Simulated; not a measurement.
## CaO (Lime, Fm-3m): optical mode 2 T1u, doublet against strain, fitted and tested on a withheld row

System: CaO (Lime, Fm-3m), 1 O and 1 Ca in the cell. From the study “CaO (Lime, Fm-3m): modes against biaxial strain in the (111) plane”.

Method: DFT LDA, scalar-relativistic, plane waves, PAW; PAW set soft_1. Settings shared by all rows: cutoff 420 eV, 8×8×8 k-mesh. These are harmonic frequencies at zero temperature: anharmonic shifts, linewidths and thermal expansion are left out. The PAW files were made for PBE; the program adapts parts of them to the functional of the run, but their partial waves stay those of PBE, an approximation that was not tested in this session. Only the zone centre was solved, so an instability at another wavevector cannot show here.

Without the LO-TO term; optical modes are counted from below at rest and tracked from member to member by their patterns, and modes that stay within 0.3 cm⁻¹ of each other stand once; labels, where given, are those at rest; the edges not held and the atoms are relaxed in each cell.

The table, with one value held back:

```tsv
strain (%)	optical mode 2 T1u, doublet (cm⁻¹)
-4	?
-3	315.82
-2	308.01
-1	299.62
0	290.66
1	281.20
2	271.22
3	260.72
4	249.74
```

Q: Fit the rows given and predict the optical mode 2 T1u, doublet at strain = -4 %.

**Law.** A mode that keeps its pattern shifts smoothly with strain, linearly at first; a cubic holds the slope and its change. In symbols, ω = c0 + c1 x + c2 x² + c3 x³, x in %, with optical mode 2 T1u, doublet in cm⁻¹.

**Fit.** Least squares on 8 rows gives c0 = 290.675, c1 = -9.2085, c2 = -0.26697 and c3 = 0.002702.

```tsv
strain (%)	computed	fit	computed − fit
-3	315.82	315.825	-0.005
-2	308.01	308.003	0.007
-1	299.62	299.614	0.006
0	290.66	290.675	-0.015
1	281.20	281.202	-0.002
2	271.22	271.212	0.008
3	260.72	260.720	0.000
4	249.74	249.742	-0.002
```

At zero strain the mode shifts by -9.21 cm⁻¹, or -3.17 %, for each percent of strain.

**Prediction.** At strain = -4 % the law predicts 323.065 cm⁻¹. The computed value is 323.01 cm⁻¹, 0.055 below the prediction (under 0.1 % of it). The row lies beyond the fitted rows, so this is an extrapolation. The miss is 7.5 times the rms residual of the fit, 0.007.

Wall times in the study that this comes from, which may hold more runs than are used here (LDA, CaO, 2 atoms, k-mesh 8×8×8, cutoff 420 eV), all on 4 threads of Intel Xeon at 2.50GHz (Skylake/Cascade Lake), shared host:

| run | runs | wall time |
| --- | --- | --- |
| cell relaxation | 10 | 1.5 to 8.5 s each |
| DFPT phonons | 9 | 14 to 28 s each |

[Logs are printed without paths, hosts, clocks, repeated set-up lines and the standing remarks that a program may print on its own settings, such as how far it seeks lower states.]

[Hosts, paths, dates, database ids (printed as entryN), source tags and the programs' standing remarks are cut or masked in the printed files.]
